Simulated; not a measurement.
In doubt: one-shot GW on d or f shells is unsure, so the values of those runs are not to be relied on.

Rows from a G0W0 calculation on Cs2AgBiBr6 (Fm-3m) (G0W0 on PBEsol, plane waves, PAW; PAW set soft_1; 2×2×2 mesh, 860 empty bands, screening to 100 eV, PAW set soft_1 files), in eV. Spin-orbit coupling is left out.

```csv
row,k,band,start,Σx,Σc at the solution,Vxc
A,"(0.000, -0.500, -0.500)",v2,2.912,-26.123,3.259,-22.199
B,"(0.000, 0.000, -0.500)",v1,2.432,-22.315,3.125,-18.352
C,"(0.000, -0.500, -0.500)",c1,6.164,-10.354,-3.515,-14.399
D,"(0.000, 0.000, -0.500)",c1,4.688,-9.640,-3.450,-13.576
E,"(0.000, -0.500, -0.500)",v1,3.471,-24.173,2.454,-21.159
F,"(0.000, 0.000, -0.500)",c2,6.963,-12.425,-3.429,-16.441
```

Question: Work out each quasiparticle level and how far it moved.

The quasiparticle equation reads E = start + Σx + Σc(E) − Vxc.

```csv
row,E (eV),shift (eV)
A,2.247,−0.665
B,1.594,−0.838
C,6.693,+0.529
D,5.175,+0.486
E,2.912,−0.559
F,7.550,+0.587
```

The gap over the computed points goes from 1.22 eV to 2.26 eV.

Limits: not at the basis limit; d shell near the gap, gap tends to lie low; no spin-orbit coupling; coarse k mesh.

Cost of the run (G0W0, PBEsol, Cs2AgBiBr6, 10 atoms, k-mesh 2×2×2, cutoff 420 eV, 860 empty bands, screening cutoff 100 eV, contour deformation): 17 s of wall time on 1 × NVIDIA H100 80GB HBM3 (shared by up to 3 runs) with 4 threads of AMD EPYC 7R13 (Zen 3), shared host.

[Paths, hosts, dates, memory and timing lines, banners, echoed tables and standing remarks are left out of the program output.]

[Logs are printed without paths, hosts, clocks, repeated set-up lines and the standing remarks that a program may print on its own settings, such as how far it seeks lower states.]

[Runs of the session that timed out or met a known fault of the program may be left out.]

[Cells called generated may have been cut or substituted from an entry of the Crystallography Open Database or the Materials Project.]

[Hosts, paths, dates, database ids (printed as entryN), source tags and the programs' standing remarks are cut or masked in the printed files.]
